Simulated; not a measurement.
# GaSe: convergence and level of theory in optics

How far do the settings move the optical read-outs of GaSe? The cell comes from an older database entry, whose edges can differ from later determinations, mostly by under a per cent.

Program: an electronic-structure code. Level of theory: DFT, PBE, plane-wave PAW, default files, scalar-relativistic, independent-particle optical response without local fields. Results are calculated unless marked as measured.

The database entry behind the starting cell differs from later determinations by our own check (a about 0.4 % short), so it need not match the best structure at ambient conditions.

## (1) The starting structure

It takes space group P6_3/mmc (No. 194, hexagonal). Conventional cell: a = 3.742 Å, b = 3.742 Å, c = 15.919 Å, α = 90.00°, β = 90.00°, γ = 120.00°. Nearest to Se lie 3 Ga at 2.48 Å. Nearest to Ga lie 1 Ga at 2.32 Å and 3 Se at 2.48 Å. Farther neighbours and most contacts between anions are not listed.

## (2) Spectrum

With the density converged, the vertical transitions are summed over the zone.

Contents of input.yaml:

```yaml
crystal:
  lattice:
    - [3.742, 0.0, 0.0]
    - [-1.871, 3.240667061, 0.0]
    - [0.0, 0.0, 15.919]
  atoms:
    - { symbol: Se, position: [0.6666666667, 0.3333333333, 0.4] }
    - { symbol: Se, position: [0.3333333333, 0.6666666667, 0.9] }
    - { symbol: Se, position: [0.6666666667, 0.3333333333, 0.1] }
    - { symbol: Se, position: [0.3333333333, 0.6666666667, 0.6] }
    - { symbol: Ga, position: [0.6666666667, 0.3333333333, 0.823] }
    - { symbol: Ga, position: [0.3333333333, 0.6666666667, 0.323] }
    - { symbol: Ga, position: [0.6666666667, 0.3333333333, 0.677] }
    - { symbol: Ga, position: [0.3333333333, 0.6666666667, 0.177] }
kpoints:
  mp_grid: { grid: [7, 7, 2] }
scf:
  occupations: { method: fixed }
hamiltonian:
  xc: pbe
  pseudopotentials: { kind: paw }
output:
  optics:
    e_range: [0, 14]
    de: 0.05
    sigma: 0.1
    nscf_kmesh: { grid: [9, 9, 2] }
    bands: { spectra_wanted_up_to: 14 }
```

On the command line:

```bash
dft run input.yaml --threads 4 --pin off --max-ram 8192MiB --backend cpu --events-out ev --progress --plain --runs-dir out
```

Numbers of over 12 decimals in the logs are rounded to 6 here.

The log of the run:

```text
[...]
Crystal: 8 atoms, lattice volume = 193.043 Å³
Basis set: ecut = 420 eV, 3797 PW (Γ)
Bands: 70, of which v1, the nominal top of the filled ones, is band 58 counted from 1 (57 counted from 0)
[...]
Space group: P63/mmc (ITA 194), of the structure as read, at distance tolerance 5.8e-5 Å
k-points: 16 of 98
[...]
preconditioner: auto → Resta (q_TF=auto, 2.506 Å⁻¹)  ε∞=3.5  [insulator: Δε(μ)=1.216 eV  Ē_g=14.655 eV  n_scr=66 (ndim 8)  ℏωp=23.3 eV  f_vac=0.088  ε∞_Penn≈3.5]
[...]
SCF 1 converged in 11 iterations: F = -37012.839787 eV  dr2 = 4.97e-13
[...]
SCF converged after 11 iterations
Free energy (F): -37012.839787 eV
[...]
Fermi energy:    7.410834 eV
[...]
(head of the table of spectra)
# eps_inf(xx yy zz) = 8.994861 8.994861 8.803376
# eps_inf_bands = all
# eps_inf_summed_bands(xx yy zz) = 8.929802 8.929802 8.738065
# eps_inf_completed(xx yy zz) = 8.994861 8.994861 8.803376
# k_sum = mesh_cells
# eps2_relative_error = 0.0005
# eps_inf_relative_error = 0.0038
# f_sum_n_eff(xx yy zz) = 40.232036 40.232036 40.239598 of n_electrons = 116.000000
# f_sum_n_eff_momentum_only(xx yy zz) = 38.093099 38.093099 37.861302
# n_bands = 120
# n_bands_set_by = photon_energy
# valid_up_to_ev = 21.814844
# evaluated_top_ev = 72.150000
# all_electron_strengths = true
# band_completion = completed
# lanczos_steps = 7
# wanted_up_to_ev = 14.000000
# change_inside_cells = 0.0002 (estimated)
```

Wall time 97 s (4 threads of Intel Xeon Platinum 8252C at 3.80GHz (Skylake/Cascade Lake), shared host); peak memory 2.3 GiB; 5.8 min of CPU time.

Read-outs, printed or worked out from the files:

```
electronic dielectric constant ε∞, mean over x, y and z (by symmetry where fewer were run)                                                          : 8.931
absorption onset, first axis (α over 10⁴ cm⁻¹, or the direct gap if that lies higher)                                                               : 2.140 eV
main peak of Im epsilon, first axis                                                                                                                 : 4.226 eV
photocurrent from vertical transitions in a film 500 nm thick on a perfect mirror (two passes), AM1.5G, no front reflection, all carriers collected : 13.77 mA/cm²
least direct gap on the mesh                                                                                                                        : 1.214 eV
bands summed                                                                                                                                        : 120
spectra valid up to                                                                                                                                 : 21.81 eV
program's estimate of the k-sum error in Im epsilon                                                                                                 : 0.05 %
electrons in the f-sum                                                                                                                              : 40.23
```

The Im ε has structure finer than the step of the table below, so its rows give means over 0.5 eV, whole bins alone (the curve runs from 0 to 14 eV). Peaks (eV: height): E ∥ x or y 4.25: 28.8, 6.45: 11.6; E ∥ z 3.90: 18.4, 6.10: 12.1.

The Im ε by photon energy; means over each step:

```tsv
photon energy (eV)	E ∥ x or y	E ∥ z
0.5	0	0
1.0	7.8e-5	0.0497
1.5	0.0159	0.918
2.0	0.184	1.26
2.5	1.07	1.53
3.0	3.59	4.60
3.5	8.01	13.9
4.0	22.5	15.8
4.5	22.0	10.8
5.0	11.2	8.17
5.5	8.04	9.82
6.0	7.63	11.1
6.5	10.6	8.46
7.0	6.41	5.30
7.5	4.05	3.51
8.0	3.30	2.75
8.5	2.42	2.51
9.0	2.43	3.29
9.5	2.11	3.02
10.0	1.69	2.70
10.5	1.56	1.76
11.0	1.39	1.52
11.5	1.06	1.40
12.0	0.816	1.19
12.5	0.709	1.02
13.0	0.638	0.893
13.5	0.498	0.720
```

## (3) Functional LDA

Another local or semilocal functional on the same cell shows how much of the result is the choice of functional.

This step: DFT, LDA, plane-wave PAW, default files, scalar-relativistic, independent-particle optical response without local fields.

input.yaml, as its differences from that of step 2:

```diff
@@ -19,3 +19,3 @@
 hamiltonian:
-  xc: pbe
+  xc: lda
   pseudopotentials: { kind: paw }
```

The log of the run:

```text
[...]
Crystal: 8 atoms, lattice volume = 193.043 Å³
Basis set: ecut = 420 eV, 3797 PW (Γ)
Bands: 70, of which v1, the nominal top of the filled ones, is band 58 counted from 1 (57 counted from 0)
[...]
k-points: 16 of 98
[...]
SCF 1 converged in 11 iterations: F = -36365.158455 eV  dr2 = 1.26e-12
[...]
SCF converged after 11 iterations
Free energy (F): -36365.158455 eV
[...]
Fermi energy:    7.106161 eV
[...]
(head of the table of spectra)
# eps_inf(xx yy zz) = 9.487496 9.487496 9.439748
# eps_inf_bands = all
# eps_inf_summed_bands(xx yy zz) = 9.421813 9.421813 9.373799
# eps_inf_completed(xx yy zz) = 9.487496 9.487496 9.439748
# k_sum = mesh_cells
# eps2_relative_error = 0.0005
# eps_inf_relative_error = 0.0038
# f_sum_n_eff(xx yy zz) = 40.183186 40.183186 40.184402 of n_electrons = 116.000000
# f_sum_n_eff_momentum_only(xx yy zz) = 38.147917 38.147917 37.921995
# n_bands = 120
# n_bands_set_by = photon_energy
# valid_up_to_ev = 21.654392
# evaluated_top_ev = 72.200000
# all_electron_strengths = true
# band_completion = completed
# lanczos_steps = 7
# wanted_up_to_ev = 14.000000
# change_inside_cells = 0.0002 (estimated)
```

It took 1.7 min on 4 threads; peak memory 2.3 GiB; 5.9 min of CPU time.

Numbers from this step:

- electronic dielectric constant ε∞, mean over x, y and z (by symmetry where fewer were run): 9.472
- absorption onset, first axis (α over 10⁴ cm⁻¹, or the direct gap if that lies higher): 1.906 eV
- main peak of Im epsilon, first axis: 4.104 eV
- photocurrent from vertical transitions in a film 500 nm thick on a perfect mirror (two passes), AM1.5G, no front reflection, all carriers collected: 19.47 mA/cm²
- least direct gap on the mesh: 0.9776 eV
- spectra valid up to: 21.65 eV
- electrons in the f-sum: 40.18

The Im ε, E ∥ x or y has structure finer than the step of the table below, so its rows give means over 0.5 eV, whole bins alone (the curve runs from 0 to 14 eV). Peaks (eV: height): base run 4.25: 28.8, 6.45: 11.6; functional LDA 4.10: 29.9, 6.35: 11.6.

The runs together, line E ∥ x or y. Table of Im ε, E ∥ x or y by photon energy; means over each step:

```tsv
photon energy (eV)	base run	functional LDA
0.5	0	0
1.0	7.8e-5	0.00366
1.5	0.0159	0.0522
2.0	0.184	0.592
2.5	1.07	1.56
3.0	3.59	4.64
3.5	8.01	11.4
4.0	22.5	26.0
4.5	22.0	19.0
5.0	11.2	10.2
5.5	8.04	7.69
6.0	7.63	8.49
6.5	10.6	10.3
7.0	6.41	5.65
7.5	4.05	3.80
8.0	3.30	3.15
8.5	2.42	2.34
9.0	2.43	2.39
9.5	2.11	1.99
10.0	1.69	1.67
10.5	1.56	1.50
11.0	1.39	1.37
11.5	1.06	1.00
12.0	0.816	0.801
12.5	0.709	0.676
13.0	0.638	0.613
13.5	0.498	0.485
```

ε∞ goes from 8.93 to 9.47, the least direct gap goes from 1.21 to 0.978 eV, the onset goes from 2.14 to 1.91 eV and the main peak goes from 4.23 to 4.10 eV, at about the same cost.

## (4) Spin-orbit coupling

Does spin-orbit coupling matter here? It needs spinor wave functions, so it costs several times more.

This step: DFT, PBE, plane-wave PAW, default files, with spin-orbit coupling, independent-particle optical response without local fields.

input.yaml, as its differences from that of step 3:

```diff
@@ -19,4 +19,7 @@
 hamiltonian:
-  xc: lda
-  pseudopotentials: { kind: paw }
+  xc: pbe
+  pseudopotentials: { kind: paw_fr }
+magnetization:
+  noncollinear: true
+  spin_orbit: true
 output:
```

The log of the run:

```text
Engine: dft, x86_64-unknown-linux-gnu
Pseudopotentials: kind: paw_fr
Pseudopotential: Se, paw_fr, valence charge 16, recommended cutoff 420 eV (normal), Se.paw#standard-fr
Pseudopotential: Ga, paw_fr, valence charge 13, recommended cutoff 420 eV (normal), Ga.paw#standard-fr
Functional definition: PBE
  parameter kappa = 0.804
  parameter beta = 0.066725
  exchange = pbe_x(kappa = kappa, mu = beta*pi^2/3)
  correlation = pbe_c(beta = beta)
non-collinear run that drives no moment, with spin-orbit: no starting moment large enough to seed its density (crystal.atoms[].spin), no starting occupations that ask for one, no magnetisation constraint and no magnetic field, so the semilocal B_xc is pinned to zero
Crystal: 8 atoms, lattice volume = 193.043 Å³
Basis set: ecut = 420 eV, 3797 PW (Γ)
Bands: 140, of which v1, the nominal top of the filled ones, is band 116 counted from 1 (115 counted from 0)
Symmetry: 24 space group operations + 24 with time reversal
Magnetic group: BNS 194.264 (UNI 1494), of the structure as read, at distance tolerance 5.8e-5 Å
k-points: 16 of 98
Projection manifold: j_resolved (fully-relativistic pseudo-atomic orbitals)
Non-local potential: Se, projectors of the file, l = 0: 2, l = 1: 4, l = 2: 6, l = 3: 2
Non-local potential: Ga, projectors of the file, l = 0: 2, l = 1: 4, l = 2: 6, l = 3: 2
PAW form: soft (Blöchl's): semilocal exchange-correlation on the pseudo side does not see the compensation charge
PAW one-centre angular grid: Se, 590 points (default); XC on 96 Gauss nodes
PAW one-centre angular grid: Ga, 590 points (default); XC on 64 Gauss nodes
Initial density: superposition of atomic densities (chi_scale 0.1, normalization cell, long waves kept (reshape's long-wave potential 0.74 eV rms))
Initial wavefunctions: pseudopotential atomic-orbital guess
Functional: x = pbe(κ = 0.804, μ = 0.219515), c = pbe(β = 0.066725)
SCF iter   1: F=—  HF=-37020.284097 eV  |F-HF|=—  |Δ(HF+E_count)|=         —  Δρ=6.34e-2  dr2=3.50e1  dr2_m=0.00e0 (ungated)  ethr=3.10e-3  |M|=0.00e0 ∫|m|=0.00e0 μB  |m|>n=0.0e0 m-floor=0.0e0 τ_xc=0.0e0  β_m=0.30  ⟨swp⟩=4.3  Hψ=4379  notcnv=0  defer=308
preconditioner: auto → Resta (q_TF=auto, 2.506 Å⁻¹)  ε∞=3.1  [insulator: Δε(μ)=0.618 eV  Ē_g=15.958 eV  n_scr=66 (ndim 8)  ℏωp=23.3 eV  f_vac=0.036  ε∞_Penn≈3.1]
spin=Noncollinear: Resta preconditioning applied to the charge; magnetization (m_x, m_y, m_z) channels mix plain (no charge-response kernel on spin).
SCF iter   2: F=—  HF=-37014.881449 eV  |F-HF|=—  |Δ(HF+E_count)|=    5.40e0  Δρ=3.25e-2  dr2=4.25e0  dr2_m=0.00e0 (ungated)  ethr=3.10e-3  |M|=0.00e0 ∫|m|=0.00e0 μB  |m|>n=0.0e0 m-floor=0.0e0 τ_xc=0.0e0  β_m=0.37  ⟨swp⟩=3.0  Hψ=2036  notcnv=0  defer=300
SCF iter   3: F=—  HF=-37013.962371 eV  |F-HF|=—  |Δ(HF+E_count)|=   9.19e-1  Δρ=1.76e-2  dr2=4.60e-1  dr2_m=0.00e0 (ungated)  ethr=3.10e-3  |M|=0.00e0 ∫|m|=0.00e0 μB  |m|>n=0.0e0 m-floor=0.0e0 τ_xc=0.0e0  β_m=0.56  ⟨swp⟩=2.0  Hψ=1365  notcnv=0  defer=278
SCF iter   4: F=—  HF=-37013.817231 eV  |F-HF|=—  |Δ(HF+E_count)|=   1.45e-1  Δρ=3.78e-3  dr2=4.99e-2  dr2_m=0.00e0 (ungated)  ethr=3.96e-4  |M|=0.00e0 ∫|m|=0.00e0 μB  |m|>n=0.0e0 m-floor=0.0e0 τ_xc=0.0e0  β_m=0.59  ⟨swp⟩=3.1  Hψ=1586  notcnv=0  defer=306
SCF iter   5: F=—  HF=-37013.815202 eV  |F-HF|=—  |Δ(HF+E_count)|=   2.03e-3  Δρ=1.27e-3  dr2=4.59e-3  dr2_m=0.00e0 (ungated)  ethr=4.30e-5  |M|=0.00e0 ∫|m|=0.00e0 μB  |m|>n=0.0e0 m-floor=0.0e0 τ_xc=0.0e0  β_m=0.80  ⟨swp⟩=2.1  Hψ=1629  notcnv=0  defer=320
SCF iter   6: F=—  HF=-37013.818129 eV  |F-HF|=—  |Δ(HF+E_count)|=   2.93e-3  Δρ=6.93e-4  dr2=1.35e-3  dr2_m=0.00e0 (ungated)  ethr=3.96e-6  |M|=0.00e0 ∫|m|=0.00e0 μB  |m|>n=0.0e0 m-floor=0.0e0 τ_xc=0.0e0  β_m=0.69  ⟨swp⟩=2.8  Hψ=1647  notcnv=0  defer=320
SCF iter   7: F=—  HF=-37013.817761 eV  |F-HF|=—  |Δ(HF+E_count)|=   3.68e-4  Δρ=2.15e-4  dr2=1.67e-4  dr2_m=0.00e0 (ungated)  ethr=1.16e-6  |M|=0.00e0 ∫|m|=0.00e0 μB  |m|>n=0.0e0 m-floor=0.0e0 τ_xc=0.0e0  β_m=0.81  ⟨swp⟩=2.0  Hψ=1952  notcnv=0  defer=320
SCF iter   8: F=—  HF=-37013.817843 eV  |F-HF|=—  |Δ(HF+E_count)|=   8.19e-5  Δρ=6.47e-5  dr2=2.38e-5  dr2_m=0.00e0 (ungated)  ethr=1.44e-7  |M|=0.00e0 ∫|m|=0.00e0 μB  |m|>n=0.0e0 m-floor=0.0e0 τ_xc=0.0e0  β_m=0.88  ⟨swp⟩=2.7  Hψ=1780  notcnv=0  defer=264
SCF iter   9: F=—  HF=-37013.817861 eV  |F-HF|=—  |Δ(HF+E_count)|=   1.79e-5  Δρ=1.96e-5  dr2=2.79e-6  dr2_m=0.00e0 (ungated)  ethr=2.05e-8  |M|=0.00e0 ∫|m|=0.00e0 μB  |m|>n=0.0e0 m-floor=0.0e0 τ_xc=0.0e0  β_m=0.94  ⟨swp⟩=2.0  Hψ=1267  notcnv=0  defer=264
SCF iter  10: F=—  HF=-37013.817929 eV  |F-HF|=—  |Δ(HF+E_count)|=   6.75e-5  Δρ=3.71e-6  dr2=3.75e-8  dr2_m=0.00e0 (ungated)  ethr=2.41e-9  |M|=0.00e0 ∫|m|=0.00e0 μB  |m|>n=0.0e0 m-floor=0.0e0 τ_xc=0.0e0  β_m=0.97  ⟨swp⟩=2.0  Hψ=1340  notcnv=0  defer=264
SCF iter  11: F=—  HF=-37013.817929 eV  |F-HF|=—  |Δ(HF+E_count)|=   1.10e-7  Δρ=7.24e-7  dr2=1.34e-9  dr2_m=0.00e0 (ungated)  ethr=3.23e-11  |M|=0.00e0 ∫|m|=0.00e0 μB  |m|>n=0.0e0 m-floor=0.0e0 τ_xc=0.0e0  β_m=0.98  ⟨swp⟩=2.1  Hψ=1779  notcnv=0  defer=264
SCF iter  12: F=—  HF=-37013.817929 eV  |F-HF|=—  |Δ(HF+E_count)|=   2.68e-9  Δρ=2.56e-7  dr2=1.01e-10  dr2_m=0.00e0 (ungated)  ethr=1.16e-12  |M|=0.00e0 ∫|m|=0.00e0 μB  |m|>n=0.0e0 m-floor=0.0e0 τ_xc=0.0e0  β_m=0.99  ⟨swp⟩=2.0  Hψ=1916  notcnv=0  defer=264
SCF iter  13: F=-37013.817929 eV  HF=-37013.817929 eV  |F-HF|=0.00e0  |Δ(HF+E_count)|=  1.38e-10  Δρ=4.97e-8  dr2=7.65e-12  dr2_m=0.00e0 (ungated)  ethr=1.00e-12  |M|=0.00e0 ∫|m|=0.00e0 μB  |m|>n=0.0e0 m-floor=0.0e0 τ_xc=0.0e0  ⟨swp⟩=10.4  Hψ=5311  notcnv=0
SCF 1 converged in 13 iterations: F = -37013.817929 eV  dr2 = 7.65e-12
[...]
NSCF: frozen V_eff on 24 k-points
```

The job ended after 14 min (4 threads; peak memory 4.2 GiB).

The run was cut off at the time limit after its SCF cycle had converged; no result of it is taken.

## (5) Results

| Item | Value |
| --- | --- |
| electronic dielectric constant ε∞, mean over x, y and z (by symmetry where fewer were run) (independent particles) | 8.93 |
| absorption onset, first axis (α over 10⁴ cm⁻¹, or the direct gap if that lies higher) | 2.14 eV |
| main peak of Im epsilon, first axis | 4.23 eV |
| photocurrent from vertical transitions in a film 500 nm thick on a perfect mirror (two passes), AM1.5G, no front reflection, all carriers collected | 13.8 mA/cm² |

ε∞ moves in “functional LDA” (+6 %). The absorption coefficient passes 10⁴ cm⁻¹ only at 2.14 eV, 0.93 eV above the least direct gap: the lowest transitions are weak or forbidden for this polarisation, or few states take part. Excitons and phonon-assisted transitions are missing, and so are local fields; PBE gaps are as a rule too small, which pulls the onset down and ε∞ up. In the base run ε includes the program's bounded estimate of what the bands above those summed add. Besides steps told in other documents, this task had 1 step that ran out of time; those not told in a step above aren't shown.

[Logs are printed without paths, hosts, clocks, repeated set-up lines and the standing remarks that a program may print on its own settings, such as how far it seeks lower states.]

[Hosts, paths, dates, database ids (printed as entryN), source tags and the programs' standing remarks are cut or masked in the printed files.]
